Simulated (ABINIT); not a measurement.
An input for ABINIT 10.8.3 (Sr2TaGaO6 (I4/m)):

```
acell 3*1.0 Angstrom
rprim 
  -2.787695000000 2.787695000000 3.947450000000
  2.787695000000 -2.787695000000 3.947450000000
  2.787695000000 2.787695000000 -3.947450000000
ntypat 4
znucl 38 73 31 8
natom 10
typat 1 1 2 3 4 4 4 4 4 4
xred 
  0.750000000000 0.250000000000 0.500000000000
  0.250000000000 0.750000000000 0.500000000000
  0.500000000000 0.500000000000 0.000000000000
  0.000000000000 0.000000000000 0.000000000000
  0.249900000000 0.249900000000 0.000000000000
  0.750100000000 0.750100000000 0.000000000000
  0.232700000000 0.267100000000 0.499800000000
  0.267100000000 0.767300000000 0.034400000000
  0.767300000000 0.732900000000 0.500200000000
  0.732900000000 0.232700000000 0.965600000000
pp_dirpath "pseudos"
pseudos "Sr.upf, Ta.upf, Ga.upf, O.upf"
ecut 62
ngkpt 2 2 2
nshiftk 1
shiftk 0 0 0
kptopt 1
chksymbreak 0
iscf -2
irdden 1
istwfk *1
nband 101
nbdbuf 8
tolwfr 1e-09
nstep 60
prtvol 0
indata_prefix "in"
outdata_prefix "out"
tmpdata_prefix "tmp"
```

```sh
OMP_NUM_THREADS=2 mpirun -n 4 abinit run.abi > log
```

Q: Estimate wall time and host memory on 4 MPI ranks of Arm Neoverse N1, shared host.

It took 2.3 min; on shared hardware allow 70 s to 4.7 min. Peak host memory was 0.69 GiB.

[Paths, hosts, dates, memory and timing lines, banners, echoed tables and standing remarks are left out of the program output.]

[Logs are printed without paths, hosts, clocks, repeated set-up lines and the standing remarks that a program may print on its own settings, such as how far it seeks lower states.]

[Runs of the session that timed out or met a known fault of the program may be left out.]

[Hosts, paths, dates, database ids (printed as entryN), source tags and the programs' standing remarks are cut or masked in the printed files.]

[G0W0 gaps are taken among the corrected bands and points alone; a level outside them can change the order at an edge.]

[Where the unnamed code stands beside ABINIT at settings called matched, ABINIT's density can come from a denser mesh and the files from another edition; pairs whose starting gaps differed by over 0.03 eV were left out, so agreement reads better than it is.]
